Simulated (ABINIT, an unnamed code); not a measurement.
# A GW chain in ABINIT: CsCdF3 (Pm-3m)

How does a plane-wave GW calculation on CsCdF3 (Pm-3m) run from the first input to the gap?

Calculated with ABINIT 10.8.3; LDA and many-body steps on it, plane waves.

Most raw output is cut from this account.

## Step 1: Starting point

The structure is cubic, space group Pm-3m (No. 221). The conventional cell has a = 4.487 Å, b = 4.487 Å, c = 4.487 Å, α = 90.00°, β = 90.00°, γ = 90.00°. Cs has 12 F at 3.17 Å nearest. Nearest to Cd lie 6 F at 2.24 Å. F has 2 Cd at 2.24 Å and 4 Cs at 3.17 Å nearest. Farther neighbours and most contacts between anions are not listed.

The cell and positions are those that the Materials Project relaxed with its own functionals (PBE, PBE+U or r2SCAN), kept fixed. Spin-orbit coupling is left out unless a step names it.

## Step 2: Ground state

This step: ABINIT 10.8.3; DFT, LDA, plane waves, norm-conserving pseudopotentials.

The ground-state density comes first.

run.abi reads:

```
acell 3*1.0 Angstrom
rprim 
  4.486810680000 0.000000000000 0.000000000000
  0.000000000000 4.486810680000 0.000000000000
  0.000000000000 0.000000000000 4.486810680000
ntypat 3
znucl 55 48 9
natom 5
typat 1 2 3 3 3
xred 
  0.000000000000 0.000000000000 0.000000000000
  0.500000000000 0.500000000000 0.500000000000
  0.000000000000 0.500000000000 0.500000000000
  0.500000000000 0.000000000000 0.500000000000
  0.500000000000 0.500000000000 0.000000000000
pp_dirpath "pseudos"
pseudos "Cs.upf, Cd.upf, F.upf"
ecut 47
ngkpt 6 6 6
nshiftk 1
shiftk 0 0 0
kptopt 1
chksymbreak 0
nband 31
occopt 1
tolvrs 1e-10
nstep 60
prtwf 0
optforces 0
optstress 0
indata_prefix "in"
outdata_prefix "out"
tmpdata_prefix "tmp"
```

Command:

```sh
OMP_NUM_THREADS=1 mpirun -n 4 abinit run.abi > log
```

Wall time 88 s (4 MPI ranks of Arm Neoverse V2, shared host); peak memory 0.46 GiB; 5.8 min of CPU time.

This step gave:

| Property | Result |
| --- | --- |
| total energy | -7419.1687 eV |
| gap | 3.083 eV |
| k of the valence top | 0.5, 0.5, 0.5 |
| k of the conduction bottom | 0, 0, 0 |
| least direct gap | 4.172 eV |

The gap is indirect, with the least direct gap 1.09 eV higher.

## Step 3: Bands along the symmetry lines

The cheap functional maps the bands first; the places of the edges decide which points the dearer methods must see.

run.abi reads:

```
acell 3*1.0 Angstrom
rprim 
  4.486810680000 0.000000000000 0.000000000000
  0.000000000000 4.486810680000 0.000000000000
  0.000000000000 0.000000000000 4.486810680000
ntypat 3
znucl 55 48 9
natom 5
typat 1 2 3 3 3
xred 
  0.000000000000 0.000000000000 0.000000000000
  0.500000000000 0.500000000000 0.500000000000
  0.000000000000 0.500000000000 0.500000000000
  0.500000000000 0.000000000000 0.500000000000
  0.500000000000 0.500000000000 0.000000000000
pp_dirpath "pseudos"
pseudos "Cs.upf, Cd.upf, F.upf"
ecut 47
iscf -2
irdden 1
kptopt 0
nkpt 50
kpt 
  0.00000000 0.00000000 0.00000000
  0.00000000 0.06250000 0.00000000
  0.00000000 0.12500000 0.00000000
  0.00000000 0.18750000 0.00000000
  0.00000000 0.25000000 0.00000000
  0.00000000 0.31250000 0.00000000
  0.00000000 0.37500000 0.00000000
  0.00000000 0.43750000 0.00000000
  0.00000000 0.50000000 0.00000000
  0.06250000 0.50000000 0.00000000
  0.12500000 0.50000000 0.00000000
  0.18750000 0.50000000 0.00000000
  0.25000000 0.50000000 0.00000000
  0.31250000 0.50000000 0.00000000
  0.37500000 0.50000000 0.00000000
  0.43750000 0.50000000 0.00000000
  0.50000000 0.50000000 0.00000000
  0.43750000 0.43750000 0.00000000
  0.37500000 0.37500000 0.00000000
  0.31250000 0.31250000 0.00000000
  0.25000000 0.25000000 0.00000000
  0.18750000 0.18750000 0.00000000
  0.12500000 0.12500000 0.00000000
  0.06250000 0.06250000 0.00000000
  0.00000000 0.00000000 0.00000000
  0.06250000 0.06250000 0.06250000
  0.12500000 0.12500000 0.12500000
  0.18750000 0.18750000 0.18750000
  0.25000000 0.25000000 0.25000000
  0.31250000 0.31250000 0.31250000
  0.37500000 0.37500000 0.37500000
  0.43750000 0.43750000 0.43750000
  0.50000000 0.50000000 0.50000000
  0.43750000 0.50000000 0.43750000
  0.37500000 0.50000000 0.37500000
  0.31250000 0.50000000 0.31250000
  0.25000000 0.50000000 0.25000000
  0.18750000 0.50000000 0.18750000
  0.12500000 0.50000000 0.12500000
  0.06250000 0.50000000 0.06250000
  0.00000000 0.50000000 0.00000000
  0.50000000 0.50000000 0.50000000
  0.50000000 0.50000000 0.43750000
  0.50000000 0.50000000 0.37500000
  0.50000000 0.50000000 0.31250000
  0.50000000 0.50000000 0.25000000
  0.50000000 0.50000000 0.18750000
  0.50000000 0.50000000 0.12500000
  0.50000000 0.50000000 0.06250000
  0.50000000 0.50000000 0.00000000
istwfk *1
nband 32
nbdbuf 2
tolwfr 1e-08
nstep 40
prtwf 0
prtvol 0
indata_prefix "in"
outdata_prefix "out"
tmpdata_prefix "tmp"
```

The job ended after 2.2 min (4 MPI ranks; peak memory 0.53 GiB).

Numbers from this step:

```yaml
gap: 3.083 eV
k_of_the_valence_top: 0.5, 0.5, 0.5
k_of_the_conduction_bottom: 0, 0, 0
least_direct_gap: 4.172 eV
```

The gap is 3.083 eV, as in the run before at this level.

The electronic bands at the labelled points (eV, zero at the top of the highest filled band):

| point | band 22 | band 23 | band 24 | band 25 | band 26 | band 27 | band 28 | band 29 |
| --- | --- | --- | --- | --- | --- | --- | --- | --- |
| Γ | -1.45 | -1.09 | -1.09 | -1.09 | 3.08 | 7.41 | 7.41 | 9.53 |
| halfway | -1.45 | -1.45 | -1.13 | -1.13 | 4.10 | 7.81 | 7.91 | 9.68 |
| X | -1.47 | -1.47 | -1.12 | -1.12 | 5.53 | 7.33 | 8.26 | 9.63 |
| halfway | -1.41 | -1.25 | -1.10 | -0.61 | 5.87 | 7.99 | 8.93 | 9.32 |
| M | -1.23 | -1.23 | -1.06 | 0.00 | 6.29 | 8.90 | 9.43 | 9.43 |
| halfway | -1.41 | -1.33 | -1.22 | -0.86 | 4.81 | 8.07 | 8.73 | 9.34 |
| Γ | -1.45 | -1.09 | -1.09 | -1.09 | 3.08 | 7.41 | 7.41 | 9.53 |
| halfway | -1.31 | -1.25 | -0.90 | -0.90 | 5.32 | 8.55 | 8.55 | 9.61 |
| R | -0.98 | -0.98 | 0.00 | 0.00 | 7.03 | 7.03 | 7.03 | 8.09 |
| halfway | -1.21 | -1.07 | -1.01 | -0.49 | 6.15 | 8.02 | 8.26 | 9.52 |
| X | -1.47 | -1.47 | -1.12 | -1.12 | 5.53 | 7.33 | 8.26 | 9.63 |
| jump to R | -0.98 | -0.98 | 0.00 | 0.00 | 7.03 | 7.03 | 7.03 | 8.09 |
| halfway | -1.10 | -1.05 | -0.90 | 0.00 | 6.53 | 7.85 | 7.85 | 9.13 |
| M | -1.23 | -1.23 | -1.06 | 0.00 | 6.29 | 8.90 | 9.43 | 9.43 |

## Step 4: Empty states on the mesh, 2×2×2 mesh, 187 bands

The sums over transitions need many empty states on a uniform mesh; this step solves for them.

run.abi reads:

```
acell 3*1.0 Angstrom
rprim 
  4.486810680000 0.000000000000 0.000000000000
  0.000000000000 4.486810680000 0.000000000000
  0.000000000000 0.000000000000 4.486810680000
ntypat 3
znucl 55 48 9
natom 5
typat 1 2 3 3 3
xred 
  0.000000000000 0.000000000000 0.000000000000
  0.500000000000 0.500000000000 0.500000000000
  0.000000000000 0.500000000000 0.500000000000
  0.500000000000 0.000000000000 0.500000000000
  0.500000000000 0.500000000000 0.000000000000
pp_dirpath "pseudos"
pseudos "Cs.upf, Cd.upf, F.upf"
ecut 47
ngkpt 2 2 2
nshiftk 1
shiftk 0 0 0
kptopt 1
chksymbreak 0
iscf -2
irdden 1
istwfk *1
nband 187
nbdbuf 16
tolwfr 1e-09
nstep 60
prtvol 0
indata_prefix "in"
outdata_prefix "out"
tmpdata_prefix "tmp"
```

The job ended after 91 s (4 MPI ranks; peak memory 0.5 GiB; 6.1 min of CPU time).

Numbers from this step:

* gap: 3.083 eV
* k of the valence top: 0.5, 0.5, 0.5
* k of the conduction bottom: 0, 0, 0
* least direct gap: 4.172 eV
* k points computed: 4
* lowest point of the top converged band, above the valence top: 73.0601 eV

On this mesh the gap is 3.083 eV.

## Step 5: Screening, 2×2×2 mesh, 171 bands, screening to 176.9 eV

The RPA dielectric matrix is built and inverted for each q.

This step: RPA screening on LDA, plane waves, norm-conserving pseudopotentials.

run.abi, as its differences from that of step 4:

```diff
@@ -23,10 +23,11 @@
 chksymbreak 0
-iscf -2
-irdden 1
 istwfk *1
-nband 187
-nbdbuf 16
-tolwfr 1e-09
-nstep 60
-prtvol 0
+occopt 1
+irdwfk 1
+optdriver 3
+nband 171
+ecuteps 6.5
+inclvkb 2
+awtr 1
+symchi 1
 indata_prefix "in"
```

It took 47 s on 4 MPI ranks; peak memory 1.6 GiB; 3.1 min of CPU time.

This step gave:

```
ε∞ with local fields, on this mesh, along the program's q direction : 2.721
the same without local fields                                       : 2.984
plasma frequency                                                    : 27.63 eV
plane waves in the screening matrix                                 : 461
```

Local fields lower ε∞ by 9 %. On a Γ-centred mesh this coarse the value itself is usually too large, while a short band sum pulls it down.

## Step 6: Self-energy, 2×2×2 mesh, 171 bands, screening to 176.9 eV

The self-energy is evaluated for the states that the input lists, and the levels follow from it, in one-shot runs by the linearised quasiparticle equation.

This step: G0W0 on LDA, plane waves, norm-conserving pseudopotentials.

run.abi, as its differences from that of step 5:

```diff
@@ -26,8 +26,17 @@
 irdwfk 1
-optdriver 3
+optdriver 4
 nband 171
+gwcalctyp 0
+ecutsigx 47
+symsigma 1
+nkptgw 2
+kptgw 
+  0.5000000000 0.5000000000 0.5000000000
+  0.0000000000 0.0000000000 0.0000000000
+bdgw 
+  24 28
+  23 28
 ecuteps 6.5
-inclvkb 2
-awtr 1
-symchi 1
+irdscr 1
+ppmodel 1
 indata_prefix "in"
```

Run time: 20 s. Hardware: 4 MPI ranks; peak memory 1.4 GiB.

This step gave:

```
G0W0 gap on the points computed              : 6.032 eV
starting gap on the mesh                     : 3.083 eV
k of the valence top                         : 0.5, 0.5, 0.5
k of the conduction bottom                   : 0, 0, 0
Z at the valence top                         : 0.803
Z at the conduction bottom                   : 0.863
least direct G0W0 gap on the computed points : 7.385 eV
```

The gap on the mesh goes from 3.08 eV to 6.03 eV, a correction of +2.95 eV.

Limits: finite bands, cutoff and mesh; d shell near the gap, gap tends to lie low; no spin-orbit coupling; coarse k mesh. v1 is the top filled band, c1 the lowest empty one. The levels before and after the correction (eV, zero at the valence-band top of each column):

|  | conduction bottom | valence top |
| --- | --- | --- |
| Kohn-Sham | 3.08 | 0.00 |
| G0W0 | 6.03 | 0.00 |

|  | level | energy (eV) |
| --- | --- | --- |
| Kohn-Sham | (0.5 0.5 0.5) v2-v1 | 0.000 |
| Kohn-Sham | (0.5 0.5 0.5) c1-c3 | 7.032 |
| Kohn-Sham | Γ v3-v1 | -1.090 |
| Kohn-Sham | Γ c1 | 3.083 |
| Kohn-Sham | Γ c2-c3 | 7.410 |
| G0W0 | (0.5 0.5 0.5) v2-v1 | 0.000 |
| G0W0 | (0.5 0.5 0.5) c1-c3 | 9.771 |
| G0W0 | Γ v3-v1 | -1.353 |
| G0W0 | Γ c1 | 6.032 |
| G0W0 | Γ c2-c3 | 9.942 |

## Step 7: Where the time went

Times are wall times on 4 MPI ranks of Arm Neoverse V2, shared host, good to a factor of about two.

| step | time | share | memory (GiB) |
| --- | --- | --- | --- |
| ground state | 88 s | 23 % | 0.46 |
| bands along the symmetry lines | 2.2 min | 35 % | 0.53 |
| empty states on the mesh | 91 s | 24 % | 0.5 |
| screening | 47 s | 12 % | 1.6 |
| self-energy | 20 s | 5 % | 1.4 |

## Step 8: What came out

| Quantity | Value |
| --- | --- |
| LDA gap | 3.08 eV, indirect |
| G0W0 gap on the mesh | 6.03 eV |
| GW settings | 2×2×2 mesh, 171 bands, screening to 176.9 eV, Godby-Needs plasmon pole |
| known limits | not at the basis limit; d shell near the gap, gap tends to lie low; no spin-orbit coupling; coarse k mesh |

G0W0 moves the gap on the mesh from 3.08 eV to 6.03 eV (+2.95 eV), with Z of 0.80 and 0.86 at the edges. Local fields lower the RPA ε∞ on this mesh from 2.98 to 2.72; a Γ-centred mesh this coarse tends to raise both, most where the direct gap is narrow, while a short band sum lowers them. Only 2 of the mesh's irreducible points were corrected, so a valley elsewhere could overtake. Bands and cutoff are finite, so the gap is not at the basis limit. The miss can reach some tenths of an eV and take either sign; the mesh is an error of its own. In the G0W0 run levels were corrected at 2 k points alone, so a gap called «on the mesh» is the least over those, and an edge elsewhere would be missed. The 2×2×2 mesh is coarse for this cell, which bears on the long-range parts of exchange and screening. This is the ideal cubic cell; many perovskites, halides above all, are cubic only on average, and local tilts or off-centring can widen the gap. A d shell, filled or nearly so, lies near the gap. One-shot GW converges very slowly in bands there, not always from below, and on a semilocal start the gap tends to come out low; starts rich in exact exchange can overshoot instead. The many-body steps are scalar-relativistic: spin-orbit coupling is not in them.

[Paths, hosts, dates, memory and timing lines, banners, echoed tables and standing remarks are left out of the program output.]

[Logs are printed without paths, hosts, clocks, repeated set-up lines and the standing remarks that a program may print on its own settings, such as how far it seeks lower states.]

[Runs of the session that timed out or met a known fault of the program may be left out.]

[Hosts, paths, dates, database ids (printed as entryN), source tags and the programs' standing remarks are cut or masked in the printed files.]

[G0W0 gaps are taken among the corrected bands and points alone; a level outside them can change the order at an edge.]

[Where the unnamed code stands beside ABINIT at settings called matched, ABINIT's density can come from a denser mesh and the files from another edition; pairs whose starting gaps differed by over 0.03 eV were left out, so agreement reads better than it is.]
